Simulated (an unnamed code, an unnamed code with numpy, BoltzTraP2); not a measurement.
## CdF2: electron mobility, acoustic against temperature, fitted and tested on a withheld row

System: CdF2, 1 Cd and 2 F in the cell, space group Fm-3m. Cell as run: a = 3.746, b = 3.746, c = 3.746 Å, angles 60.0, 60.0, 60.0°, 3 atoms. From the study “CdF2: polar coupling, polarons and model mobilities”.

Method: DFT LDA, scalar-relativistic, plane waves, PAW (unnamed code). Settings shared by all rows: cutoff 420 eV. The relaxation-time mobilities include in-scattering, computed again from the inputs after a first pass without it. The continuum model cannot tell whether a carrier traps itself on a few atoms, as holes do in many halides and oxides. Two models stand side by side: the polaron model dresses the carrier and counts polar modes alone, while the relaxation-time model keeps the bare mass and adds acoustic and impurity scattering, so their mobilities need not agree. Hellwarth's formula also reads low where kT is well under the phonon energy, by about 3kT/2ħω. These are closed-form models on parabolic, isotropic bands, good for trends.

Models at n = N_ionised = 1e16 cm^-3; no intervalley or optical deformation scattering.

The table, with one value held back:

| temperature (K) | electron mobility, acoustic (cm²/Vs) |
| --- | --- |
| 100 | 149000 |
| 150 | 81300 |
| 200 | 52800 |
| 300 | 28800 |
| 400 | 18700 |
| 500 | ? |
| 700 | 8070 |

Q: Choose a law, fit it, and give the withheld electron mobility, acoustic (temperature = 500 K).

**Law.** Phonon-limited mobilities often follow a power of the temperature over a limited range, a straight line of ln μ against ln T. Only rows from 200 K up are used. In symbols, ln μ = c0 + c1 ln T, with electron mobility, acoustic in cm²/Vs.

**Fit.** Least squares on 4 rows: the means are 5.88617 for ln T and 9.99365 for ln μ; the sums about the means are Sxx = 0.832076 and Sxy = -1.24777. So c1 = Sxy/Sxx = -1.4996 and c0 = 9.99365 − c1 × 5.88617 = 18.82.

| temperature (K) | ln T | ln μ | computed | fit | computed − fit |
| --- | --- | --- | --- | --- | --- |
| 200 | 5.2983 | 10.8743 | 52800 | 52821.3 | -21.3 |
| 300 | 5.7038 | 10.2681 | 28800 | 28755.4 | 44.6 |
| 400 | 5.9915 | 9.8363 | 18700 | 18678.8 | 21.2 |
| 700 | 6.5511 | 8.9959 | 8070 | 8070.5 | -0.5 |

The exponent is c1 = -1.5, so μ goes as T^-1.5 over this range. This recovers the T^(−3/2) law that the deformation-potential formula has built in.

**Prediction.** At temperature = 500 K, ln T = 6.2146, the fit gives ln μ = 9.5006, so the law predicts 13367.6 cm²/Vs. The computed value is 13400 cm²/Vs, 32.4 above the prediction (0.2 % of it). The row lies between fitted rows, so this is an interpolation.

Wall times in the study that this comes from, which may hold more runs than are used here (LDA, CdF2, 3 atoms), all on 2 threads of Arm Neoverse V2, shared host:

| program | run | k-mesh | cutoff | dense mesh | runs | wall time |
| --- | --- | --- | --- | --- | --- | --- |
| unnamed code | SCF | 6×6×6 | 420 eV | – | 1 | 0.46 s |
| unnamed code | cell relaxation | 8×8×8 | 420 eV | – | 2 | 1.8 to 4 s each |
| unnamed code | SCF, dense-mesh levels and bands, from a saved state | 8×8×8 | 420 eV | 18×18×18 | 1 | 3.4 s |
| unnamed code | SCF and states at listed k-points, from a saved state | 8×8×8 | 420 eV | – | 3 | 0.9 to 2.5 s each |
| BoltzTraP2 | BoltzTraP2 interpolation and integration | – | – | 18×18×18 | 1 | 5.8 s |
| unnamed code | SCF and states at listed k-points | 6×6×6 | 420 eV | – | 4 | 0.66 to 1.4 s each |
| unnamed code | relaxation of atoms and states at listed k-points | 6×6×6 | 420 eV | – | 2 | 2.4 to 2.5 s each |
| unnamed code | DFPT phonons | 8×8×8 | 420 eV | – | 1 | 17 s |

[Hosts, paths, dates, database ids (printed as entryN), source tags and the programs' standing remarks are cut or masked in the printed files.]
